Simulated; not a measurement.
# V_Rh in MgRh2O4 (Fd-3m), charge +1, part 2 of 2

Aim: the structure, spin and electronic states of V_Rh in MgRh2O4 (Fd-3m) with charge +1. The model is a cell of 56 host atoms with 1 Rh taken out.

Plane-wave PAW DFT, PBEsol; relaxation and single points of a defect supercell at fixed charge in a uniform background.

So far: The starting structure; Geometry, PBEsol.

## (2) Geometry, PBEsol (continued)

Level of this step: plane-wave PAW DFT, PBEsol; relaxation of all atoms of a defect supercell at fixed charge in a uniform background.

Relaxation path:

```
step  energy less that of the first step (eV)  largest force component (eV/Å)
   1                                   0.0000                          3.3843
   2                                  -2.5025                          1.1342
   3                                  -2.9168                          0.5159
   4                                  -3.0003                          0.0890
   5                                  -3.0060                          0.0605
   6                                  -3.0072                          0.0102
   7                                  -3.0072                          0.0075
   8                                  -3.0073                          0.0045
   9                                  -3.0073                          0.0048
  10                                  -3.0072                          0.0230
  11                                  -3.0074                          0.0088
  12                                  -2.7338                          0.5101
  13                                  -3.0075                          0.0082
  14                                  -3.0060                          0.0489
  15                                  -3.0078                          0.0073
  16                                  -3.0009                          0.0800
  17                                  -3.0079                          0.0109
  18                                  -3.0081                          0.0235
  19                                  -2.9991                          0.1351
  20                                  -3.0087                          0.0148
  21                                  -3.0089                          0.0266
  22                                  -3.0090                          0.0074
```

Relaxation steps 10, 12, 14, 16, 19 were tried and not accepted.

The atoms that moved most (Å, from the sites as typed, ahead of the random displacement, the mean shift of all atoms taken out):

```
atom      dx      dy      dz  length
 O32  -0.100   0.228  -0.085   0.264
 O36  -0.100   0.085  -0.228   0.263
 O41   0.100  -0.224   0.082   0.259
 O44   0.099  -0.082   0.224   0.258
 O54   0.208  -0.097   0.096   0.249
 O28  -0.201   0.096  -0.095   0.242
 Mg3   0.011  -0.035   0.035   0.050
Rh10   0.000   0.035  -0.035   0.049
```

The largest force component ends at 0.0074 eV/Å, within the tolerance of 0.02 eV/Å. The energy fell by 3.01 eV, counted from the randomly displaced start.

The atoms nearest to the centre after the run:

```
atom  distance (Å)
 O28         2.250
 O54         2.267
 O44         2.273
 O32         2.276
 O41         2.283
 O36         2.286
Rh10         2.965
 Rh9         2.968
Rh16         2.998
Rh22         3.004
Rh20         3.004
Rh19         3.012
```

## (3) Single point on the relaxed structure

This run also reports how far each state near the gap is spread.

Input file qp1.point/input.yaml:

```yaml
crystal:
  checkpoint: "../qp1.relax_smeared.run"
  host: checkpoint
total_charge: 1
basis:
  ecutwfc: 420
  xc_grid: 2
hamiltonian:
  xc: pbesol
kpoints:
  mp_grid: { grid: [1, 1, 1] }
scf:
  occupations: { method: fermi_dirac, width: 0.01 }
  max_iter: 60
output:
  forces: true
  eigenvalues: true
  charged_corrections:
    epsilon: 7.23
    static_epsilon: 10.77
    defect_position: [0.375, 0.125, 0.375]
  eigenstates: { localisation: true }
  populations: true
checkpoint:
  read: "../qp1.relax_smeared.run"
  write: "../qp1.point.run"
  compress: false
  write_wavefunctions: false
  write_every: 100000
```

On the command line:

```sh
$ dft run input.yaml --threads 4 --pin off --max-ram 6594MiB --backend cpu --events-out ev --progress --plain --runs-dir out
```

Numbers of over 12 decimals in the logs are rounded to 6 here.

What it wrote:

```text
[...]
crystal.checkpoint: the structure is that of <dir>, a `relax` run, at its step 22: its result, under pbesol at a charge of 1 e; 55 atoms read, 0 with a starting moment; crystal.structure_sha256 for this input is
[...]
Crystal: 55 atoms, lattice volume = 619.914 Å³
Basis set: ecut = 420 eV, 12149 PW (Γ), exchange–correlation on 120×120×120 points (8 copies of the dense FFT grid, shifted against one another)
Bands: 318, of which v1, the nominal top of the filled ones, is band 263 counted from 1 (262 counted from 0)
Symmetry: 1 space group operations
[...]
k-points: 1
[...]
Stability of the state it starts from, as read at its close in the unpolarized treatment: not read negative (Ritz values of 1 − χ₀K, real part plus size of imaginary part, from 1.1 to 1.1, by its mixing steps under no symmetry)
[...]
SCF iter   1: F=—  HF=-128324.783704 eV  |F-HF|=—  |Δ(HF+E_count)|=         —  Δρ=2.93e-6  dr2=6.96e-8  ethr=4.18e-11  ⟨swp⟩=3.0  Hψ=788  notcnv=0
[...]
SCF iter   2: F=-128324.783704 eV  HF=-128324.783704 eV  |F-HF|=4.11e-8  |Δ(HF+E_count)|=   1.02e-9  Δρ=3.02e-6  dr2=4.90e-8  ethr=1.32e-11  ⟨swp⟩=3.0  Hψ=807  notcnv=0
SCF 1 converged in 2 iterations: F = -128324.783704 eV  dr2 = 4.90e-8
[...]
SCF converged after 2 iterations
Free energy (F): -128324.783704 eV
[...]
Internal energy: -128324.767790 eV  (E = F + TS)
E sigma→0 (E₀):  -128324.775747 eV
Entropy (-TS):   -0.015914 eV (-0.289 meV/atom)
Fermi energy:    11.418668 eV
[...]
--- Forces (eV/Å), atoms counted from 1 ---
  atom   1  Mg    -0.00142557     0.00059689     0.00149501
  atom   2  Mg    -0.00064899    -0.00274148    -0.00064748
  [... 6 atoms left out ...]
  atom   9  Rh    -0.00662104    -0.00192947     0.00493559
  atom  10  Rh     0.00594034     0.00114393    -0.00099053
  [... 5 atoms left out ...]
  atom  16  Rh    -0.00147130    -0.00617485    -0.00743795
  [... 5 atoms left out ...]
  atom  22  Rh     0.00166966     0.00244343     0.00245668
  [... 5 atoms left out ...]
  atom  28  O     -0.00011298     0.00160051     0.00012582
  [... 3 atoms left out ...]
  atom  32  O      0.00054242    -0.00189958    -0.00383633
  [... 3 atoms left out ...]
  atom  36  O      0.00040605     0.00336961     0.00138658
  [... 4 atoms left out ...]
  atom  41  O     -0.00174279     0.00124420     0.00313314
  [... 2 atoms left out ...]
  atom  44  O     -0.00175456    -0.00287210    -0.00098781
  [... 9 atoms left out ...]
  atom  54  O     -0.00221249    -0.00103629     0.00155096
  [... 1 atom left out ...]
  max |Σ_I F_I| component: 4.49e-6 eV/Å
--- Charged-cell corrections in eV (Makov–Payne, q = +1.000 e, ε = 7.230 of the electrons, 10.770 with the ions) ---
[...]
E_corr1          = +0.331369  (monopole, q²α_M/2εL)
  F Makov-Payne    = n/a  (the rows are of the electrons' constant alone; dft place-levels tells what screens the charge)
[...]
--- Band table (eV) ---
[...]
--- Löwdin populations: 55 sites ---
  site symbol       q [e]
     0     Mg      8.3979
     1     Mg      8.3979
  [... 6 atoms left out ...]
     8     Rh     15.8509
     9     Rh     15.8480
  [... 5 atoms left out ...]
    15     Rh     15.8586
  [... 5 atoms left out ...]
    21     Rh     15.8593
  [... 5 atoms left out ...]
    27      O      6.7707
  [... 3 atoms left out ...]
    31      O      6.7593
  [... 3 atoms left out ...]
    35      O      6.7592
  [... 4 atoms left out ...]
    40      O      6.7596
  [... 2 atoms left out ...]
    43      O      6.7593
  [... 9 atoms left out ...]
    53      O      6.7715
  [... 1 atom left out ...]
  spilling = 0.004416 (of n_electrons = 526.000000)
```

Wall time 3.3 s (4 threads of Arm Neoverse V2, shared host); peak memory 0.85 GiB.

From eigenstates.tsv, first k-point; energies on the run's zero. The participation number counts the atoms that a state is spread over, of 55; bands count from 0.

```
spin  band  energy (eV)  occupation  participation  largest share on  share
both   257       11.226        2.00           23.7              Rh18   0.09
both   258       11.337        2.00           15.5              Rh21   0.14
both   259       11.354        2.00           15.9              Rh21   0.12
both   260       11.355        2.00           17.0              Rh13   0.16
both   261       11.366        1.99           14.0              Rh12   0.15
both   262       11.398        1.77           18.3              Rh13   0.13
both   263       11.438        0.25           18.9              Rh10   0.09
both   264       11.810        0.00           16.4              Rh10   0.08
both   265       12.496        0.00           29.5              Rh18   0.06
both   266       12.507        0.00           27.6              Rh15   0.09
both   267       12.645        0.00           31.2               Rh9   0.07
```

Valence electrons by atom (Löwdin), nearest atoms first, with the excess over far atoms of the same element, which can also hold differences between inequivalent host sites (the log counts sites from 0):

```
atom  distance from the centre (Å)  electrons  excess
 O28                          2.25      6.771  -0.034
 O54                          2.27      6.771  -0.034
 O44                          2.27      6.759  -0.046
 O32                          2.28      6.759  -0.046
 O41                          2.28      6.760  -0.045
 O36                          2.29      6.759  -0.046
Rh10                          2.97     15.848  -0.144
 Rh9                          2.97     15.851  -0.141
```

From the caveats of place-levels on the PBEsol run of this state at the zone centre alone, each cut to its opening words:

- charge +1: how wide its charge is, is not read beside other atoms or cores, and a band state would take no correction
- charge +1: its only k-point is the zone centre, where a defect's energies can be off by tenths of an eV or more
- charge +1: its alignment with the host at atomic sites is doubtful: the mean over the far sites moves by +0.1070 eV from their farther parts to their nearer, more than [...]
- charge +1: its displacements don't fall off away from the defect: farther atoms stand 0.017 Å off the host's places

## (4) Summary of results

| Property | Result |
| --- | --- |
| charge | +1 |
| total moment | none, the run has no spin polarisation |
| energy gained in the first finished relaxation of this state as set up | 3.01 eV, from the randomly displaced start |
| largest displacement from the ideal sites | 0.26 Å |
| atoms nearest to the centre | O 2.25, O 2.27, O 2.27, O 2.28, O 2.28, O 2.29 Å |
| states at the filling edge | filled in part |

**Reading.** At charge +1 the cell relaxes by 3.01 eV from its start (a figure that depends in part on that start) in its first finished relaxation; after the last one (PBEsol) atoms stand up to 0.26 Å from the ideal sites. place-levels (PBEsol) holds charge +1 at 2 μB (lowest) and 0 μB (0.04 eV over the lowest), and puts (+1/0) at 0.00 eV (with band filling) above the valence top, with a gap of 1.05 eV. The energy fell by 3.009 eV from the randomly displaced start; against the sites as typed, O32 ends farthest off, by 0.26 Å, once the mean shift is taken out. Under PBEsol at the zone centre alone, some levels at the filling edge are filled in part, under a smearing of 0.01 eV. Fixed occupations did not converge here, and a width of 0.01 eV did. Keep in mind: sampling at the zone centre alone can move energies of charged and open-shell states by tenths of an eV or more in cells of this size; the images are only 8.5 Å apart; PBEsol makes the gap too small and tends to spread out bound carriers; spin–orbit coupling, which can matter with heavy atoms, is left out.

[Logs are printed without paths, hosts, clocks, repeated set-up lines and the standing remarks that a program may print on its own settings, such as how far it seeks lower states.]

[Hosts, paths, dates, database ids (printed as entryN), source tags and the programs' standing remarks are cut or masked in the printed files.]

[A defect's name tells the site on which it was built; relaxed atoms can leave that site.]

[For some hosts the program warned that the k-mesh of the response run may be too coarse for force constants and the static dielectric constant; such warnings are not shown here.]
